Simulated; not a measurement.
## Sb_Mg (0) in a 54-atom cell of MgS (Fm-3m)

One charge state (0) of a substitutional impurity in MgS (Fm-3m), run in a cell of 54 host atoms with 1 Mg taken out and 1 Sb put in.

Calculated with an electronic-structure code; plane-wave PAW DFT, PBEsol; relaxation and single points of a defect supercell.

### 1. The structure

The cell holds 54 atoms: 26 Mg, 27 S and 1 Sb. Its edges and angles: a = 10.992 Å, b = 10.992 Å, c = 10.992 Å, α = 60.0°, β = 60.0°, γ = 60.0°. It derives from MgS (space group Fm-3m). Nearest the centre at fractional (0.667, 0.667, 0.333): Sb51 at 0.00 Å, S28 at 2.59 Å, S44 at 2.59 Å, S32 at 2.59 Å, S34 at 2.59 Å, S46 at 2.59 Å, S50 at 2.59 Å, Mg45 at 3.66 Å.

As a file:

```xyz
54
Lattice="0.0000 7.7729 7.7729 7.7729 0.0000 7.7729 7.7729 7.7729 0.0000" Properties=species:S:1:pos:R:3 pbc="T T T"
Mg    0.0000    0.0000    0.0000
S     2.5910    2.5910    2.5910
Mg    2.5910    2.5910    0.0000
S     5.1819    5.1819    2.5910
Mg    5.1819    5.1819    0.0000
S     7.7729    7.7729    2.5910
Mg    2.5910    0.0000    2.5910
S     5.1819    2.5910    5.1819
Mg    5.1819    2.5910    2.5910
S     7.7729    5.1819    5.1819
Mg    7.7729    5.1819    2.5910
S    10.3638    7.7729    5.1819
Mg    5.1819    0.0000    5.1819
S     7.7729    2.5910    7.7729
Mg    7.7729    2.5910    5.1819
S    10.3638    5.1819    7.7729
Mg   10.3638    5.1819    5.1819
S    12.9548    7.7729    7.7729
Mg    0.0000    2.5910    2.5910
S     2.5910    5.1819    5.1819
Mg    2.5910    5.1819    2.5910
S     5.1819    7.7729    5.1819
Mg    5.1819    7.7729    2.5910
S     7.7729   10.3638    5.1819
Mg    2.5910    2.5910    5.1819
S     5.1819    5.1819    7.7729
Mg    5.1819    5.1819    5.1819
S     7.7729    7.7729    7.7729
Mg    7.7729    7.7729    5.1819
S    10.3638   10.3638    7.7729
Mg    5.1819    2.5910    7.7729
S     7.7729    5.1819   10.3638
Mg    7.7729    5.1819    7.7729
S    10.3638    7.7729   10.3638
Mg   10.3638    7.7729    7.7729
S    12.9548   10.3638   10.3638
Mg    0.0000    5.1819    5.1819
S     2.5910    7.7729    7.7729
Mg    2.5910    7.7729    5.1819
S     5.1819   10.3638    7.7729
Mg    5.1819   10.3638    5.1819
S     7.7729   12.9548    7.7729
Mg    2.5910    5.1819    7.7729
S     5.1819    7.7729   10.3638
Mg    5.1819    7.7729    7.7729
S     7.7729   10.3638   10.3638
Mg    7.7729   10.3638    7.7729
S    10.3638   12.9548   10.3638
Mg    5.1819    5.1819   10.3638
S     7.7729    7.7729   12.9548
Sb    7.7729    7.7729   10.3638
S    10.3638   10.3638   12.9548
Mg   10.3638   10.3638   10.3638
S    12.9548   12.9548   12.9548
```

The host's dielectric constants go in as inputs: 5.53 for the electrons alone, 14.81 with the ions, from a response run on this crystal (DFPT, PBEsol) at that run's own cell.

The cell's shortest repeat is 11.0 Å.

The total moment is held at 1 μB.

### 2. Relaxation, PBEsol

Each atom starts 0.05 Å or so off its site in a random direction: a symmetric start keeps its symmetry, and would miss off-centre moves and Jahn–Teller distortions. Forces are taken at the zone centre alone. The electron count is odd, so at least one spin is unpaired; this run locks the moment at 1 μB.

The input, q0_M1.relax_smeared/input.yaml:

```yaml
crystal:
  lattice:
    - [0.0, 2.59095128, 2.59095128]
    - [2.59095128, 0.0, 2.59095128]
    - [2.59095128, 2.59095128, 0.0]
  atoms:
    - { symbol: Mg, position: [0.0, 0.0, 0.0] }
    - { symbol: S, position: [0.5, 0.5, 0.5] }
  supercell: [3, 3, 3]
  defects: [{ substitution: { at: 50, symbol: Sb } }]
basis:
  ecutwfc: 420
  xc_grid: 2
hamiltonian:
  xc: pbesol
kpoints:
  mp_grid: { grid: [1, 1, 1] }
magnetization:
  spin_polarized: true
  initial_magnetization: 1
  spin_locking: { lock_magnetization: hard }
scf:
  occupations: { method: fermi_dirac, width: 0.01 }
  max_iter: 60
output:
  forces: true
  charged_corrections: { epsilon: 5.53, static_epsilon: 14.81 }
relax:
  f_tol: 0.01
  max_steps: 80
  random_displacement: { amplitude: 0.05, seed: 8650 }
checkpoint:
  write: "../q0_M1.relax_smeared.run"
  compress: false
  write_wavefunctions: true
  write_every: 100000
```

On the command line:

```console
> dft run input.yaml --threads 4 --pin off --max-ram 7536MiB --backend cpu --events-out ev --progress --plain --runs-dir out
```

Numbers of over 12 decimals in the logs are rounded to 6 here.

Log:

```text
[... repeated set-up lines and file paths are left out, and long positions are rounded to six places ...]
Engine: dft, aarch64-unknown-linux-gnu
Pseudopotentials: kind: paw
Pseudopotential: Mg, paw, valence charge 10, recommended cutoff 420 eV (normal), Mg.paw
Pseudopotential: S, paw, valence charge 6, recommended cutoff 420 eV (normal), S.paw
Pseudopotential: Sb, paw, valence charge 15, recommended cutoff 420 eV (normal), Sb.paw
Functional definition: PBEsol
  exchange = pbesol_x
  correlation = pbesol_c
Crystal: 54 atoms, lattice volume = 939.229 Å³
Basis set: ecut = 420 eV, 18197 PW (Γ), exchange–correlation on 150×150×150 points (8 copies of the dense FFT grid, shifted against one another)
Bands: 273, of which v1, the nominal top of the filled ones, is band 219 counted from 1 (218 counted from 0)
Symmetry: 1 space group operations
k-points: 1
Non-local potential: Mg, projectors of the file, l = 0: 3, l = 1: 2, l = 2: 1
Non-local potential: S, projectors of the file, l = 0: 2, l = 1: 2, l = 2: 2
Non-local potential: Sb, projectors of the file, l = 0: 2, l = 1: 2, l = 2: 2, l = 3: 2
PAW form: soft (Blöchl's): semilocal exchange-correlation on the pseudo side does not see the compensation charge
PAW frozen core: Mg, regenerated for the run's functional, and the local potential with it (the file was generated under x = pbe(κ = 0.804, μ = 0.219515), c = pbe(β = 0.066725))
PAW frozen core: S, regenerated for the run's functional, and the local potential with it (the file was generated under x = pbe(κ = 0.804, μ = 0.219515), c = pbe(β = 0.066725))
PAW frozen core: Sb, regenerated for the run's functional, and the local potential with it (the file was generated under x = pbe(κ = 0.804, μ = 0.219515), c = pbe(β = 0.066725))
PAW one-centre angular grid: Mg, 110 points (default); XC on 64 Gauss nodes
PAW one-centre angular grid: S, 110 points (default); XC on 64 Gauss nodes
PAW one-centre angular grid: Sb, 590 points (default); XC on 64 Gauss nodes
Initial density: superposition of atomic densities (chi_scale 0.1, normalization cell, long waves kept (reshape's long-wave potential 0.15 eV rms))
Starting moments: Σ|m| = 1 μB on 54 of 54 sites
Initial wavefunctions: pseudopotential atomic-orbital guess
Functional: x = pbesol(κ = 0.804, μ = 0.123457), c = pbesol(β = 0.046)
SCF iter   1: F=—  HF=-80084.197170 eV  |F-HF|=—  |Δ(HF+E_count)|=         —  Δρ=1.92e-2 (↑1.69e-2 ↓1.92e-2)  dr2=1.42e1  dr2_m=2.11e-2  M=1.000 μB ∫|m|=1.000 μB  β_m=0.30  ethr=3.10e-3  ⟨swp⟩=6.0  Hψ=2298  notcnv=0  defer=46
preconditioner: auto → Resta (q_TF=auto, 2.402 Å⁻¹)  ε∞=4.1  [insulator: Δε(μ)=0.034 eV  Ē_g=10.113 eV  σ=0.010 eV  W_gap=0.68  n_scr=228 (ndim 8)  ℏωp=17.9 eV  f_vac=0.000  D(μ)=34.77/eV (n_scr^D=282)  ε∞_Penn≈4.1]
spin=Collinear: Resta preconditioning applied to the charge; magnetization (m = ρ↑ − ρ↓) channel mixes plain (no charge-response kernel on spin).
SCF iter   2: F=—  HF=-80082.419957 eV  |F-HF|=—  |Δ(HF+E_count)|=    1.78e0  Δρ=1.34e-2 (↑1.19e-2 ↓1.34e-2)  dr2=5.72e0  dr2_m=1.81e-2  M=1.000 μB ∫|m|=1.003 μB  β_m=0.57  ethr=3.10e-3  ⟨swp⟩=2.0  Hψ=638  notcnv=0  defer=83
SCF iter   3: F=—  HF=-80081.911442 eV  |F-HF|=—  |Δ(HF+E_count)|=   5.09e-1  Δρ=3.32e-3 (↑3.32e-3 ↓3.00e-3)  dr2=3.69e-1  dr2_m=7.31e-3  M=1.000 μB ∫|m|=1.049 μB  β_m=0.67  ethr=1.31e-3  ⟨swp⟩=3.5  Hψ=876  notcnv=0  defer=96
SCF iter   4: F=—  HF=-80081.989125 eV  |F-HF|=—  |Δ(HF+E_count)|=   7.77e-2  Δρ=1.78e-3 (↑1.78e-3 ↓8.77e-4)  dr2=1.17e-1  dr2_m=5.10e-3  M=1.000 μB ∫|m|=1.070 μB  β_m=0.62  ethr=8.44e-5  ⟨swp⟩=3.5  Hψ=826  notcnv=0  defer=91
SCF iter   5: F=—  HF=-80081.988553 eV  |F-HF|=—  |Δ(HF+E_count)|=   5.72e-4  Δρ=3.99e-4 (↑3.99e-4 ↓3.45e-4)  dr2=4.43e-3  dr2_m=1.33e-4  M=1.000 μB ∫|m|=1.058 μB  β_m=0.76  ethr=2.69e-5  ⟨swp⟩=3.0  Hψ=649  notcnv=0  defer=91
SCF iter   6: F=—  HF=-80081.990126 eV  |F-HF|=—  |Δ(HF+E_count)|=   1.57e-3  Δρ=9.96e-5 (↑9.96e-5 ↓7.88e-5)  dr2=2.81e-4  dr2_m=1.13e-5  M=1.000 μB ∫|m|=1.055 μB  β_m=0.87  ethr=1.01e-6  ⟨swp⟩=2.0  Hψ=688  notcnv=0  defer=91
SCF iter   7: F=—  HF=-80081.990117 eV  |F-HF|=—  |Δ(HF+E_count)|=   8.62e-6  Δρ=4.06e-5 (↑4.06e-5 ↓1.68e-5)  dr2=5.16e-5  dr2_m=2.83e-6  M=1.000 μB ∫|m|=1.055 μB  β_m=0.91  ethr=6.44e-8  ⟨swp⟩=2.0  Hψ=936  notcnv=0  defer=91
SCF iter   8: F=—  HF=-80081.990118 eV  |F-HF|=—  |Δ(HF+E_count)|=   6.06e-7  Δρ=1.17e-5 (↑1.17e-5 ↓5.02e-6)  dr2=3.06e-6  dr2_m=2.35e-7  M=1.000 μB ∫|m|=1.055 μB  β_m=0.95  ethr=1.18e-8  ⟨swp⟩=2.0  Hψ=845  notcnv=0  defer=91
SCF iter   9: F=—  HF=-80081.990118 eV  |F-HF|=—  |Δ(HF+E_count)|=   2.27e-8  Δρ=4.94e-6 (↑4.94e-6 ↓1.65e-6)  dr2=6.19e-7  dr2_m=4.54e-8  M=1.000 μB ∫|m|=1.055 μB  β_m=0.98  ethr=5.72e-10  ⟨swp⟩=4.0  Hψ=1608  notcnv=0
SCF iter  10: F=—  HF=-80081.990118 eV  |F-HF|=—  |Δ(HF+E_count)|=   7.74e-9  Δρ=2.67e-6 (↑2.67e-6 ↓6.80e-7)  dr2=2.20e-7  dr2_m=1.40e-8  M=1.000 μB ∫|m|=1.055 μB  β_m=0.98  ethr=1.42e-10  ⟨swp⟩=3.5  Hψ=1301  notcnv=0
SCF iter  11: F=-80081.990118 eV  HF=-80081.990118 eV  |F-HF|=2.58e-8  |Δ(HF+E_count)|=   1.07e-8  Δρ=9.56e-7 (↑9.56e-7 ↓2.92e-7)  dr2=3.62e-8  dr2_m=1.65e-9  M=1.000 μB ∫|m|=1.055 μB  ethr=5.02e-11  ⟨swp⟩=3.0  Hψ=1173  notcnv=0
SCF 1 converged in 11 iterations: F = -80081.990118 eV  dr2 = 3.62e-8
  greatest PAW one-centre occupation: 1.000 electrons in one spin orbital (limit 2), on the Mg atom at site 6 (counted from 0), in its partial waves of l = 0
relax step   1: F+E_penalty+E_count = -80081.99011781 eV  Δ(F+E_penalty+E_count) = +0.000e0 eV  max|allowed force component| = 1.341e0 eV/Å  Δτ_max = 0.0000 Å  (11 SCF iters, dr2 threshold 2.50e-6 eV, accepted)
[... the SCF cycles and remarks between the steps are left out from here to the last step ...]
relax step   2: F+E_penalty+E_count = -80082.58899365 eV  Δ(F+E_penalty+E_count) = -5.989e-1 eV  max|allowed force component| = 6.353e-1 eV/Å  Δτ_max = 0.1994 Å  (5 SCF iters, dr2 threshold 1.00e-4 eV, accepted)
relax step   3: F+E_penalty+E_count = -80082.70428369 eV  Δ(F+E_penalty+E_count) = -1.153e-1 eV  max|allowed force component| = 6.293e-1 eV/Å  Δτ_max = 0.2000 Å  (5 SCF iters, dr2 threshold 2.52e-5 eV, accepted)
relax step   4: F+E_penalty+E_count = -80082.79396481 eV  Δ(F+E_penalty+E_count) = -8.968e-2 eV  max|allowed force component| = 1.115e-1 eV/Å  Δτ_max = 0.0830 Å  (4 SCF iters, dr2 threshold 8.89e-5 eV, accepted)
relax step   5: F+E_penalty+E_count = -80082.80137455 eV  Δ(F+E_penalty+E_count) = -7.410e-3 eV  max|allowed force component| = 6.247e-2 eV/Å  Δτ_max = 0.0130 Å  (5 SCF iters, dr2 threshold 7.77e-7 eV, accepted)
relax step   6: F+E_penalty+E_count = -80082.80475691 eV  Δ(F+E_penalty+E_count) = -3.382e-3 eV  max|allowed force component| = 2.455e-2 eV/Å  Δτ_max = 0.0118 Å  (5 SCF iters, dr2 threshold 2.44e-7 eV, accepted)
relax step   7: F+E_penalty+E_count = -80082.80490181 eV  Δ(F+E_penalty+E_count) = -1.449e-4 eV  max|allowed force component| = 1.893e-2 eV/Å  Δτ_max = 0.0048 Å  (5 SCF iters, accepted)
SCF iter   1: F=—  HF=-80082.805114 eV  |F-HF|=—  |Δ(HF+E_count)|=         —  Δρ=4.20e-5 (↑3.72e-5 ↓4.20e-5)  dr2=4.75e-5  dr2_m=2.60e-7  M=1.000 μB ∫|m|=1.106 μB  β_m=0.30  ethr=1.39e-7  ⟨swp⟩=5.0  Hψ=1137  notcnv=0  defer=91
SCF iter   2: F=—  HF=-80082.804983 eV  |F-HF|=—  |Δ(HF+E_count)|=   1.32e-4  Δρ=3.08e-5 (↑2.74e-5 ↓3.08e-5)  dr2=2.47e-5  dr2_m=1.41e-7  M=1.000 μB ∫|m|=1.106 μB  β_m=0.65  ethr=1.09e-8  ⟨swp⟩=1.0  Hψ=628  notcnv=0  defer=91
SCF iter   3: F=—  HF=-80082.804979 eV  |F-HF|=—  |Δ(HF+E_count)|=   3.90e-6  Δρ=3.19e-6 (↑3.10e-6 ↓3.19e-6)  dr2=2.62e-7  dr2_m=1.38e-9  M=1.000 μB ∫|m|=1.106 μB  β_m=0.77  ethr=5.65e-9  ⟨swp⟩=2.0  Hψ=838  notcnv=0  defer=91
SCF iter   4: F=-80082.804979 eV  HF=-80082.804979 eV  |F-HF|=1.88e-9  |Δ(HF+E_count)|=   5.83e-8  Δρ=6.91e-7 (↑6.52e-7 ↓6.91e-7)  dr2=1.99e-8  dr2_m=7.08e-11  M=1.000 μB ∫|m|=1.106 μB  ethr=2.29e-11  ⟨swp⟩=4.0  Hψ=1537  notcnv=0
SCF 8 converged in 4 iterations: F = -80082.804979 eV  dr2 = 1.99e-8
relax step   8: F+E_penalty+E_count = -80082.80497876 eV  Δ(F+E_penalty+E_count) = -7.696e-5 eV  max|allowed force component| = 1.871e-3 eV/Å  Δτ_max = 0.0024 Å  (4 SCF iters, accepted)
NSCF: frozen V_eff on 1 k-points
the band table was solved once a step of the walk had ended and its energy, with any forces and stress, was formed, with the checks that follow a solve (2129 applications of the Hamiltonian). They found nothing against the state; [...]
SCF converged after 4 iterations
Magnetization: 1.0000 μB (219.0000 up, 218.0000 down)
Absolute magnetization: 1.1093 μB (∫|ρ↑−ρ↓|, with the PAW one-centre terms)
Spin contamination: 0.0017 ħ² per cell (⟨S²⟩ above its minimum at these occupations)
Per-site moments (μB) at R_I (Å): [(-0.000141845, 1.052595), (0.00162491, 1.052509), (7.605003986853151e-5, 1.066738), [... 51 left out ...]
Free energy (F): -80082.804979 eV
Harris-Foulkes:  -80082.804979 eV  (|F-HF|=1.88e-9)
Internal energy: -80082.804979 eV  (E = F + TS)
E sigma→0 (E₀):  -80082.804979 eV
Fermi energy:    9.347452 (↑ 9.514375, ↓ 8.156813) eV
--- Per-component energies (eV) ---
  E_band       = -8630.243026
  E_kinetic    = 5166.487091
  E_local      = -44691.030946  (includes V_loc(G=0)·N_el)
  E_nonlocal   = 3619.603376
  E_hartree    = 16051.064840
  E_xc         = -3531.879173
  E_vxc        = -3493.294226  (∫ρ·V_xc dr)
  E_paw        = -27590.516756  (= ΣΔE_a)
  E_vpaw       = -1334.137377  (= ΣTr[D̂ρ^β])
  E_aug_tail   = -0.000055  (compensation charges beyond the density's cutoff)
  E_ewald      = -29110.068263
  E_core_change = 3.534907  (= ΣΔE_core)
  E_smearing   = -0.000000  (= −TS)
  E_closure    = -0.000000  (closes the sum)
  Σ components = -80082.804979   (vs F -80082.804979, Δ=0.00e0)
--- Forces (eV/Å), atoms counted from 1 ---
  atom   1  Mg     0.00005488     0.00008782     0.00108170
  atom   2  S      0.00054967    -0.00012079     0.00021869
  [... 25 atoms left out ...]
  atom  28  S     -0.00001080    -0.00000381     0.00022361
  [... 3 atoms left out ...]
  atom  32  S      0.00006944     0.00010064     0.00006027
  atom  33  Mg     0.00004378    -0.00187089     0.00027876
  atom  34  S     -0.00068867    -0.00004627     0.00010652
  [... 9 atoms left out ...]
  atom  44  S      0.00005549     0.00023300    -0.00003229
  atom  45  Mg    -0.00113660    -0.00004372     0.00045886
  atom  46  S     -0.00024529    -0.00000107     0.00019958
  atom  47  Mg     0.00015740     0.00159361     0.00029999
  [... 2 atoms left out ...]
  atom  50  S      0.00004036    -0.00053027    -0.00031601
  atom  51  Sb     0.00003758     0.00047297     0.00012824
  [... 3 atoms left out ...]
  max |Σ_I F_I| component: 7.28e-6 eV/Å
--- Band table (eV) ---
  k-point 0 ↑: bands = ["-67.7421", "-67.7419", "-67.7419", "-67.7418", [... 265 left out ...] "14.2546", "14.2823", "14.2824", "14.3771"]
  k-point 0 ↓: bands = ["-67.7421", "-67.7420", "-67.7420", "-67.7418", [... 265 left out ...] "14.2733", "14.3084", "14.3085", "14.3972"]
--- Relaxed structure (8 steps of the walk, 8 accepted, 0 SCFs on fresh bases) ---
  F+E_penalty+E_count = -80082.80497876 eV   max|allowed force component| = 1.871e-3 eV/Å
  atoms:
    - { symbol: Mg, position: [0.000888, 0.000828, -0.000860] }
    - { symbol: S, position: [0.171551, 0.162076, 0.166098] }
    [... 25 atoms left out ...]
    - { symbol: S, position: [0.497933, 0.497886, 0.502090] }
    [... 3 atoms left out ...]
    - { symbol: S, position: [0.497947, 0.835687, 0.164280] }
    - { symbol: Mg, position: [0.330763, 0.666759, 0.333215] }
    - { symbol: S, position: [0.482050, 0.851583, 0.517969] }
    [... 9 atoms left out ...]
    - { symbol: S, position: [0.851628, 0.482007, 0.148392] }
    - { symbol: Mg, position: [0.670592, 0.331932, 0.329432] }
    - { symbol: S, position: [0.835722, 0.497902, 0.502083] }
    - { symbol: Mg, position: [0.666816, 0.330709, 0.669262] }
    [... 2 atoms left out ...]
    - { symbol: S, position: [0.835754, 0.835692, 0.164284] }
    - { symbol: Sb, position: [0.666832, 0.666800, 0.333176] }
    [... 3 atoms left out ...]
```

The job ended after 61 s (4 threads of Arm Neoverse V2, shared host; peak memory 1.8 GiB).

Relaxation path:

```
step  energy less that of the first step (eV)  largest force component (eV/Å)
   1                                   0.0000                          1.3406
   2                                  -0.5989                          0.6353
   3                                  -0.7142                          0.6293
   4                                  -0.8038                          0.1115
   5                                  -0.8113                          0.0625
   6                                  -0.8146                          0.0245
   7                                  -0.8148                          0.0189
   8                                  -0.8149                          0.0019
```

The atoms that moved most (Å, from the sites as typed, ahead of the random displacement, the mean shift of all atoms taken out):

| atom | dx | dy | dz | length |
| --- | --- | --- | --- | --- |
| S34 | 0.282 | 0.000 | 0.000 | 0.282 |
| S44 | -0.282 | 0.000 | 0.000 | 0.282 |
| Mg7 | -0.111 | 0.000 | 0.000 | 0.111 |
| Mg23 | 0.111 | 0.000 | 0.000 | 0.111 |
| S2 | -0.040 | 0.033 | 0.000 | 0.052 |
| S4 | 0.040 | -0.033 | 0.000 | 0.052 |
| S48 | -0.040 | -0.033 | 0.000 | 0.052 |
| S36 | 0.040 | 0.033 | 0.000 | 0.052 |

The largest force component ends at 0.0019 eV/Å, within the tolerance of 0.01 eV/Å. The energy fell by 0.81 eV, counted from the randomly displaced start.

Neighbours of Sb51 at the end:

| atom | distance (Å) |
| --- | --- |
| S32 | 2.626 |
| S46 | 2.626 |
| S28 | 2.626 |
| S50 | 2.626 |
| S34 | 2.873 |
| S44 | 2.873 |
| Mg13 | 3.681 |
| Mg45 | 3.681 |
| Mg35 | 3.681 |
| Mg21 | 3.681 |
| Mg39 | 3.681 |
| Mg49 | 3.681 |
| Mg9 | 3.681 |
| Mg53 | 3.681 |
| Mg33 | 3.694 |
| Mg37 | 3.694 |

(Continued in part 2 of 2.)

[Logs are printed without paths, hosts, clocks, repeated set-up lines and the standing remarks that a program may print on its own settings, such as how far it seeks lower states.]

[Hosts, paths, dates, database ids (printed as entryN), source tags and the programs' standing remarks are cut or masked in the printed files.]

[A defect's name tells the site on which it was built; relaxed atoms can leave that site.]

[For some hosts the program warned that the k-mesh of the response run may be too coarse for force constants and the static dielectric constant; such warnings are not shown here.]
